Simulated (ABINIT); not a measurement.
**BP (F-43m): G0W0 in ABINIT against the wavefunction cutoff in GW**

How does the gap of BP (F-43m) converge in the wavefunction cutoff in GW?

Main program and level: ABINIT 10.8.3; PBE and many-body steps on it, plane waves.

**1. The structure**

The structure is cubic, space group F-43m (No. 216). The conventional cell has a = 4.538 Å, b = 4.538 Å, c = 4.538 Å, α = 90.00°, β = 90.00°, γ = 90.00°. Nearest to B lie 4 P at 1.97 Å. P has 4 B at 1.97 Å nearest. Farther neighbours are not listed.

As a file:

```cif
data_structure
_symmetry_space_group_name_H-M 'F-43m'
_symmetry_Int_Tables_number 216
_cell_length_a 4.5380
_cell_length_b 4.5380
_cell_length_c 4.5380
_cell_angle_alpha 90.000
_cell_angle_beta 90.000
_cell_angle_gamma 90.000
_cell_volume 93.45
loop_
_atom_site_label
_atom_site_type_symbol
_atom_site_symmetry_multiplicity
_atom_site_Wyckoff_symbol
_atom_site_fract_x
_atom_site_fract_y
_atom_site_fract_z
_atom_site_occupancy
B1 B 4 a 0.00000 0.00000 0.00000 1
P1 P 4 d 0.25000 0.25000 0.75000 1
```

The cell and positions come from the Crystallography Open Database and are kept as given unless a step says otherwise.

**2. Screening, 6×6×6 mesh, 17 bands, screening to 106.1 eV**

This step: ABINIT 10.8.3; RPA screening on PBE, plane waves, norm-conserving pseudopotentials.

The RPA dielectric matrix is built and inverted for each q.

The input, run.abi:

```
acell 3*1.0 Angstrom
rprim 
  0.000000000000 2.269000000000 2.269000000000
  2.269000000000 0.000000000000 2.269000000000
  2.269000000000 2.269000000000 0.000000000000
ntypat 2
znucl 5 15
natom 2
typat 1 2
xred 
  0.000000000000 0.000000000000 0.000000000000
  0.250000000000 0.250000000000 0.250000000000
pp_dirpath "pseudos"
pseudos "B.upf, P.upf"
ecut 34
ngkpt 6 6 6
nshiftk 1
shiftk 0 0 0
kptopt 1
chksymbreak 0
istwfk *1
occopt 1
irdwfk 1
optdriver 3
nband 17
ecuteps 3.9
inclvkb 2
awtr 1
symchi 1
ecutwfn 10.2
indata_prefix "in"
outdata_prefix "out"
tmpdata_prefix "tmp"
```

Launch:

```console
> OMP_NUM_THREADS=1 mpirun -n 4 abinit run.abi > log
```

What it wrote:

```text
.Version 10.8.3 of ABINIT. v10.8.2 released Aug 2026.

 Symmetries : space group F-4 3 m (#216); Bravais cF (face-center cubic)
[... echo of the input left out ...]
== DATASET  1 ==================================================================
-   mpi_nproc: 4, omp_nthreads: 1 (-1 if OMP is not activated)

--- !DatasetInfo
iteration_state: {dtset: 1, }
dimensions: {natom: 2, nkpt: 16, mband: 17, nsppol: 1, nspinor: 1, nspden: 1, mpw: 259, }
cutoff_energies: {ecut:  10.2, pawecutdg:  -1.0, }
electrons: {nelect:   8.00000000E+00, charge:   0.00000000E+00, occopt:   1.00000000E+00, tsmear:   1.00000000E-02, }

 SCREENING: Calculation of the susceptibility and dielectric matrices

 Based on a program developped by R.W. Godby, V. Olevano, G. Onida, and L. Reining.
 Incorporated in ABINIT by V. Olevano, G.-M. Rignanese, and M. Torrent.
.Using double precision arithmetic ; gwpc =  8

[... cell and pseudopotentials left out ...]
--------------------------------------------------------------------------------

 ==== K-mesh for the wavefunctions ====
 Number of points in the irreducible wedge :    16
[... list of points left out ...]
 Together with 24 symmetry operations and time-reversal symmetry
 yields   216 points in the full Brillouin Zone.

 ==== Q-mesh for the screening function ====
 Number of points in the irreducible wedge :    16
[... list of points left out ...]
 Together with 24 symmetry operations and time-reversal symmetry
 yields   216 points in the full Brillouin Zone.

 setmesh: FFT mesh size selected  =    15x   15x   15
          total number of points  =         3375

 vcoul_init : cutoff-mode = AUXILIARY_FUNCTION
 q-points for optical limit:   1
     1)      0.000010    0.000020    0.000030

- screening: taking advantage of time-reversal symmetry
- Maximum band index for partially occupied states nbvw = 4
- Remaining bands to be divided among processors   nbcw = 13
- Number of bands treated by each node ~3

 Number of electrons calculated from density =    7.9958; Expected =    8.0000
 average of density, n =  0.050714
 r_s =    1.6759
 omega_plasma =   21.7231 [eV]

 calculating chi0 at frequencies [eV] :
  1    0.000000E+00    0.000000E+00
  2    0.000000E+00    2.172309E+01

--------------------------------------------------------------------------------
  q-point number  1        q = ( 0.000000, 0.000000, 0.000000) [r.l.u.]
--------------------------------------------------------------------------------
[... chi0 elements left out ...]
 For q-point:  0.000010 0.000020 0.000030
  dielectric constant =   9.7821
  dielectric constant without local fields =  10.7269

  Average fulfillment of the sum rule on Im[epsilon] for q-point    1 :     35.61  [%]
[... wings left out ...]
  q-point number  2        q = ( 0.166667, 0.000000, 0.000000) [r.l.u.]
--------------------------------------------------------------------------------
[... chi0 elements left out ...]
  Average fulfillment of the sum rule on Im[epsilon] for q-point    2 :     79.75  [%]

 [... 14 further q-points ...]
```

The job ended after 4.6 s (4 MPI ranks of Arm Neoverse N1, shared host; peak memory 0.25 GiB).

This step gave:

```
ε∞ with local fields, on this mesh, along the program's q direction : 9.782
the same without local fields                                       : 10.73
plasma frequency                                                    : 21.72 eV
plane waves in the screening matrix                                 : 59
```

Local fields lower ε∞ by 9 %.

**3. 10.2 Ha**

This step: G0W0 on PBE, plane waves, norm-conserving pseudopotentials.

Changes to run.abi since step 2:

```diff
@@ -23,8 +23,17 @@
 irdwfk 1
-optdriver 3
+optdriver 4
 nband 17
+gwcalctyp 0
+ecutsigx 10.2
+symsigma 1
+nkptgw 2
+kptgw 
+  0.0000000000 0.0000000000 0.0000000000
+  0.5000000000 0.5000000000 0.0000000000
+bdgw 
+  2 7
+  3 6
 ecuteps 3.9
-inclvkb 2
-awtr 1
-symchi 1
+irdscr 1
+ppmodel 1
 ecutwfn 10.2
```

What it wrote:

```text
.Version 10.8.3 of ABINIT. v10.8.2 released Aug 2026.

 Symmetries : space group F-4 3 m (#216); Bravais cF (face-center cubic)
[... echo of the input left out ...]
== DATASET  1 ==================================================================
-   mpi_nproc: 4, omp_nthreads: 1 (-1 if OMP is not activated)

--- !DatasetInfo
iteration_state: {dtset: 1, }
dimensions: {natom: 2, nkpt: 16, mband: 17, nsppol: 1, nspinor: 1, nspden: 1, mpw: 259, }
cutoff_energies: {ecut:  10.2, pawecutdg:  -1.0, }
electrons: {nelect:   8.00000000E+00, charge:   0.00000000E+00, occopt:   1.00000000E+00, tsmear:   1.00000000E-02, }

 SIGMA: Calculation of the GW corrections

 Based on a program developped by R.W. Godby, V. Olevano, G. Onida, and L. Reining.
 Incorporated in ABINIT by V. Olevano, G.-M. Rignanese, and M. Torrent.
.Using double precision arithmetic ; gwpc =  8

[... cell and pseudopotentials left out ...]
--------------------------------------------------------------------------------

 ==== K-mesh for the wavefunctions ====
 Number of points in the irreducible wedge :    16
[... list of points left out ...]
 Together with 24 symmetry operations and time-reversal symmetry
 yields   216 points in the full Brillouin Zone.

 ==== Q-mesh for screening function ====
 Number of points in the irreducible wedge :    16
[... list of points left out ...]
 Together with 24 symmetry operations and time-reversal symmetry
 yields   216 points in the full Brillouin Zone.

 vcoul_init : cutoff-mode = AUXILIARY_FUNCTION
 q-points for optical limit:   1
     1)      0.000010    0.000020    0.000030
 setmesh: FFT mesh size selected  =    18x   18x   18
          total number of points  =         5832

 Number of electrons calculated from density =    7.9958; Expected =    8.0000
 average of density, n =  0.050714
 r_s =    1.6759
 omega_plasma =   21.7231 [eV]

 === KS Band Gaps ===
  >>>> For spin  1
   Minimum direct gap =   3.4068 [eV], located at k-point      :   0.0000  0.0000  0.0000
   Fundamental gap    =   1.3473 [eV], Top of valence bands at :   0.0000  0.0000  0.0000
                                       Bottom of conduction at :   0.5000  0.5000  0.0000
 SIGMA fundamental parameters:
 PLASMON POLE MODEL  1
 number of plane-waves for SigmaX                  259
 number of plane-waves for SigmaC and W             59
 number of plane-waves for wavefunctions           259
 number of bands                                    17
 number of independent spin polarizations            1
 number of spinorial components                      1
 number of k-points in IBZ                          16
 number of q-points in IBZ                          16
 number of symmetry operations                      24
 number of k-points in BZ                          216
 number of q-points in BZ                          216
 number of frequencies for dSigma/dE                 9
 frequency step for dSigma/dE [eV]                0.25
 number of omega for Sigma on real axis              0
 max omega for Sigma on real axis  [eV]           0.00
 zcut for avoiding poles [eV]                     0.10

 EPSILON^-1 parameters (SCR file):
 dimension of the eps^-1 matrix on file             59
 dimension of the eps^-1 matrix used                59
 number of plane-waves for wavefunctions           259
 number of bands                                    17
 number of q-points in IBZ                          16
 number of frequencies                               2
 number of real frequencies                          1
 number of imag frequencies                          1

 matrix elements of self-energy operator (all in [eV])

 Perturbative Calculation

--- !SelfEnergy_ee
iteration_state: {dtset: 1, }
kpoint     : [   0.000,    0.000,    0.000, ]
spin       : 1
KS_gap     :    3.407
QP_gap     :    4.257
Delta_QP_KS:    0.851
data: !SigmaeeData |
     Band     E0 <VxcDFT>   SigX SigC(E0)      Z dSigC/dE  Sig(E)    E-E0       E
        2   7.266 -13.295 -15.029   1.989   0.800  -0.250 -13.091   0.204   7.469
        3   7.266 -13.295 -15.029   1.989   0.800  -0.250 -13.091   0.204   7.469
        4   7.266 -13.295 -15.029   1.989   0.800  -0.250 -13.091   0.204   7.469
        5  10.672 -12.023  -7.233  -3.474   0.801  -0.248 -10.969   1.054  11.727
        6  10.672 -12.023  -7.233  -3.474   0.801  -0.248 -10.969   1.054  11.727
        7  10.672 -12.023  -7.233  -3.474   0.801  -0.248 -10.969   1.054  11.727

--- !SelfEnergy_ee
iteration_state: {dtset: 1, }
kpoint     : [   0.500,    0.500,    0.000, ]
spin       : 1
KS_gap     :    5.461
QP_gap     :    6.381
Delta_QP_KS:    0.920
data: !SigmaeeData |
     Band     E0 <VxcDFT>   SigX SigC(E0)      Z dSigC/dE  Sig(E)    E-E0       E
        3   3.152 -12.494 -15.979   3.285   0.778  -0.286 -12.650  -0.156   2.997
        4   3.152 -12.494 -15.979   3.285   0.778  -0.286 -12.650  -0.156   2.997
        5   8.613 -10.821  -6.523  -3.356   0.812  -0.232 -10.056   0.765   9.378
        6   8.933 -10.676  -6.267  -3.393   0.817  -0.224  -9.846   0.830   9.763

== END DATASET(S) ==============================================================
================================================================================

 -outvars: echo values of variables after computation  --------
           etotal      0.0000000000E+00
            nband          17
             nkpt          16
          spgroup         216
 [... the other variables as echoed above ...]

 Calculation completed.
```

Wall time 3 s (4 MPI ranks); peak memory 0.07 GiB.

Numbers from this step:

```
G0W0 gap on the points computed              : 1.909 eV
starting gap on the mesh                     : 1.347 eV
k of the valence top                         : 0, 0, 0
k of the conduction bottom                   : 0.5, 0.5, 0
Z at the valence top                         : 0.8
Z at the conduction bottom                   : 0.812
least direct G0W0 gap on the computed points : 4.258 eV
```

**4. Screening, 6×6×6 mesh, 17 bands, screening to 106.1 eV**

This step: RPA screening on PBE, plane waves, norm-conserving pseudopotentials.

Changes to run.abi since step 3:

```diff
@@ -23,18 +23,9 @@
 irdwfk 1
-optdriver 4
+optdriver 3
 nband 17
-gwcalctyp 0
-ecutsigx 10.2
-symsigma 1
-nkptgw 2
-kptgw 
-  0.0000000000 0.0000000000 0.0000000000
-  0.5000000000 0.5000000000 0.0000000000
-bdgw 
-  2 7
-  3 6
 ecuteps 3.9
-irdscr 1
-ppmodel 1
-ecutwfn 10.2
+inclvkb 2
+awtr 1
+symchi 1
+ecutwfn 17
 indata_prefix "in"
```

What it wrote:

```text
.Version 10.8.3 of ABINIT. v10.8.2 released Aug 2026.

 Symmetries : space group F-4 3 m (#216); Bravais cF (face-center cubic)
[... echo of the input left out ...]
== DATASET  1 ==================================================================
-   mpi_nproc: 4, omp_nthreads: 1 (-1 if OMP is not activated)

--- !DatasetInfo
iteration_state: {dtset: 1, }
dimensions: {natom: 2, nkpt: 16, mband: 17, nsppol: 1, nspinor: 1, nspden: 1, mpw: 544, }
cutoff_energies: {ecut:  17.0, pawecutdg:  -1.0, }
electrons: {nelect:   8.00000000E+00, charge:   0.00000000E+00, occopt:   1.00000000E+00, tsmear:   1.00000000E-02, }

 SCREENING: Calculation of the susceptibility and dielectric matrices

 Based on a program developped by R.W. Godby, V. Olevano, G. Onida, and L. Reining.
 Incorporated in ABINIT by V. Olevano, G.-M. Rignanese, and M. Torrent.
.Using double precision arithmetic ; gwpc =  8

[... cell and pseudopotentials left out ...]
--------------------------------------------------------------------------------

 ==== K-mesh for the wavefunctions ====
 Number of points in the irreducible wedge :    16
[... list of points left out ...]
 Together with 24 symmetry operations and time-reversal symmetry
 yields   216 points in the full Brillouin Zone.

 ==== Q-mesh for the screening function ====
 Number of points in the irreducible wedge :    16
[... list of points left out ...]
 Together with 24 symmetry operations and time-reversal symmetry
 yields   216 points in the full Brillouin Zone.

 setmesh: FFT mesh size selected  =    15x   15x   15
          total number of points  =         3375

 vcoul_init : cutoff-mode = AUXILIARY_FUNCTION
 q-points for optical limit:   1
     1)      0.000010    0.000020    0.000030

- screening: taking advantage of time-reversal symmetry
- Maximum band index for partially occupied states nbvw = 4
- Remaining bands to be divided among processors   nbcw = 13
- Number of bands treated by each node ~3

 Number of electrons calculated from density =    7.9995; Expected =    8.0000
 average of density, n =  0.050738
 r_s =    1.6757
 omega_plasma =   21.7281 [eV]

 calculating chi0 at frequencies [eV] :
  1    0.000000E+00    0.000000E+00
  2    0.000000E+00    2.172810E+01

--------------------------------------------------------------------------------
  q-point number  1        q = ( 0.000000, 0.000000, 0.000000) [r.l.u.]
--------------------------------------------------------------------------------
[... chi0 elements left out ...]
 For q-point:  0.000010 0.000020 0.000030
  dielectric constant =   9.7063
  dielectric constant without local fields =  10.6398

  Average fulfillment of the sum rule on Im[epsilon] for q-point    1 :     35.66  [%]
[... wings left out ...]
  q-point number  2        q = ( 0.166667, 0.000000, 0.000000) [r.l.u.]
--------------------------------------------------------------------------------
[... chi0 elements left out ...]
  Average fulfillment of the sum rule on Im[epsilon] for q-point    2 :     79.83  [%]

 [... 14 further q-points ...]
```

Run time: 4.6 s. Hardware: 4 MPI ranks; peak memory 0.26 GiB; 18 s of CPU time.

Numbers from this step:

```yaml
eps_infinity_with_local_fields_on_this_mesh_along_the_program_s_q_direction: 9.706
the_same_without_local_fields: 10.64
plasma_frequency: 21.73 eV
plane_waves_in_the_screening_matrix: 59
```

**5. 17 Ha**

The self-energy is evaluated for the states that the input lists, and the levels follow from it, in one-shot runs by the linearised quasiparticle equation.

This step: G0W0 on PBE, plane waves, norm-conserving pseudopotentials.

Changes to run.abi since step 4:

```diff
@@ -23,8 +23,17 @@
 irdwfk 1
-optdriver 3
+optdriver 4
 nband 17
+gwcalctyp 0
+ecutsigx 17
+symsigma 1
+nkptgw 2
+kptgw 
+  0.0000000000 0.0000000000 0.0000000000
+  0.5000000000 0.5000000000 0.0000000000
+bdgw 
+  2 7
+  3 6
 ecuteps 3.9
-inclvkb 2
-awtr 1
-symchi 1
+irdscr 1
+ppmodel 1
 ecutwfn 17
```

What it wrote:

```text
.Version 10.8.3 of ABINIT. v10.8.2 released Aug 2026.

 Symmetries : space group F-4 3 m (#216); Bravais cF (face-center cubic)
[... echo of the input left out ...]
== DATASET  1 ==================================================================
-   mpi_nproc: 4, omp_nthreads: 1 (-1 if OMP is not activated)

--- !DatasetInfo
iteration_state: {dtset: 1, }
dimensions: {natom: 2, nkpt: 16, mband: 17, nsppol: 1, nspinor: 1, nspden: 1, mpw: 544, }
cutoff_energies: {ecut:  17.0, pawecutdg:  -1.0, }
electrons: {nelect:   8.00000000E+00, charge:   0.00000000E+00, occopt:   1.00000000E+00, tsmear:   1.00000000E-02, }

 SIGMA: Calculation of the GW corrections

 Based on a program developped by R.W. Godby, V. Olevano, G. Onida, and L. Reining.
 Incorporated in ABINIT by V. Olevano, G.-M. Rignanese, and M. Torrent.
.Using double precision arithmetic ; gwpc =  8

[... cell and pseudopotentials left out ...]
--------------------------------------------------------------------------------

 ==== K-mesh for the wavefunctions ====
 Number of points in the irreducible wedge :    16
[... list of points left out ...]
 Together with 24 symmetry operations and time-reversal symmetry
 yields   216 points in the full Brillouin Zone.

 ==== Q-mesh for screening function ====
 Number of points in the irreducible wedge :    16
[... list of points left out ...]
 Together with 24 symmetry operations and time-reversal symmetry
 yields   216 points in the full Brillouin Zone.

 vcoul_init : cutoff-mode = AUXILIARY_FUNCTION
 q-points for optical limit:   1
     1)      0.000010    0.000020    0.000030
 setmesh: FFT mesh size selected  =    24x   24x   24
          total number of points  =        13824

 Number of electrons calculated from density =    7.9995; Expected =    8.0000
[...]
number of omega for Sigma on real axis              0
 max omega for Sigma on real axis  [eV]           0.00
 zcut for avoiding poles [eV]                     0.10

 EPSILON^-1 parameters (SCR file):
 dimension of the eps^-1 matrix on file             59
 dimension of the eps^-1 matrix used                59
 number of plane-waves for wavefunctions           531
 number of bands                                    17
 number of q-points in IBZ                          16
 number of frequencies                               2
 number of real frequencies                          1
 number of imag frequencies                          1

 matrix elements of self-energy operator (all in [eV])

 Perturbative Calculation

--- !SelfEnergy_ee
iteration_state: {dtset: 1, }
kpoint     : [   0.000,    0.000,    0.000, ]
spin       : 1
KS_gap     :    3.407
QP_gap     :    4.262
Delta_QP_KS:    0.855
data: !SigmaeeData |
     Band     E0 <VxcDFT>   SigX SigC(E0)      Z dSigC/dE  Sig(E)    E-E0       E
        2   7.266 -13.303 -15.046   1.984   0.800  -0.251 -13.110   0.193   7.458
        3   7.266 -13.303 -15.046   1.984   0.800  -0.251 -13.110   0.193   7.458
        4   7.266 -13.303 -15.046   1.984   0.800  -0.251 -13.110   0.193   7.458
[...]
--- !SelfEnergy_ee
iteration_state: {dtset: 1, }
kpoint     : [   0.500,    0.500,    0.000, ]
spin       : 1
KS_gap     :    5.461
QP_gap     :    6.389
Delta_QP_KS:    0.928
data: !SigmaeeData |
     Band     E0 <VxcDFT>   SigX SigC(E0)      Z dSigC/dE  Sig(E)    E-E0       E
[...]
5   8.613 -10.826  -6.524  -3.358   0.812  -0.232 -10.060   0.767   9.379
        6   8.933 -10.681  -6.271  -3.398   0.817  -0.224  -9.855   0.826   9.759

== END DATASET(S) ==============================================================
================================================================================

 -outvars: echo values of variables after computation  --------
           etotal      0.0000000000E+00
            nband          17
             nkpt          16
          spgroup         216
 [... the other variables as echoed above ...]

 Calculation completed.
```

Wall time 3.1 s (4 MPI ranks); peak memory 0.3 GiB; 12 s of CPU time.

This step gave:

```yaml
g0w0_gap_on_the_points_computed: 1.921 eV
starting_gap_on_the_mesh: 1.347 eV
k_of_the_valence_top: 0, 0, 0
k_of_the_conduction_bottom: 0.5, 0.5, 0
z_at_the_valence_top: 0.8
z_at_the_conduction_bottom: 0.812
least_direct_g0w0_gap_on_the_computed_points: 4.262 eV
```

The gap on the mesh goes from 1.35 eV to 1.92 eV, a correction of +0.57 eV.

(Continued in part 2 of 2.)

[Paths, hosts, dates, memory and timing lines, banners, echoed tables and standing remarks are left out of the program output.]

[Logs are printed without paths, hosts, clocks, repeated set-up lines and the standing remarks that a program may print on its own settings, such as how far it seeks lower states.]

[Runs of the session that timed out or met a known fault of the program may be left out.]

[Hosts, paths, dates, database ids (printed as entryN), source tags and the programs' standing remarks are cut or masked in the printed files.]

[G0W0 gaps are taken among the corrected bands and points alone; a level outside them can change the order at an edge.]

[Where the unnamed code stands beside ABINIT at settings called matched, ABINIT's density can come from a denser mesh and the files from another edition; pairs whose starting gaps differed by over 0.03 eV were left out, so agreement reads better than it is.]
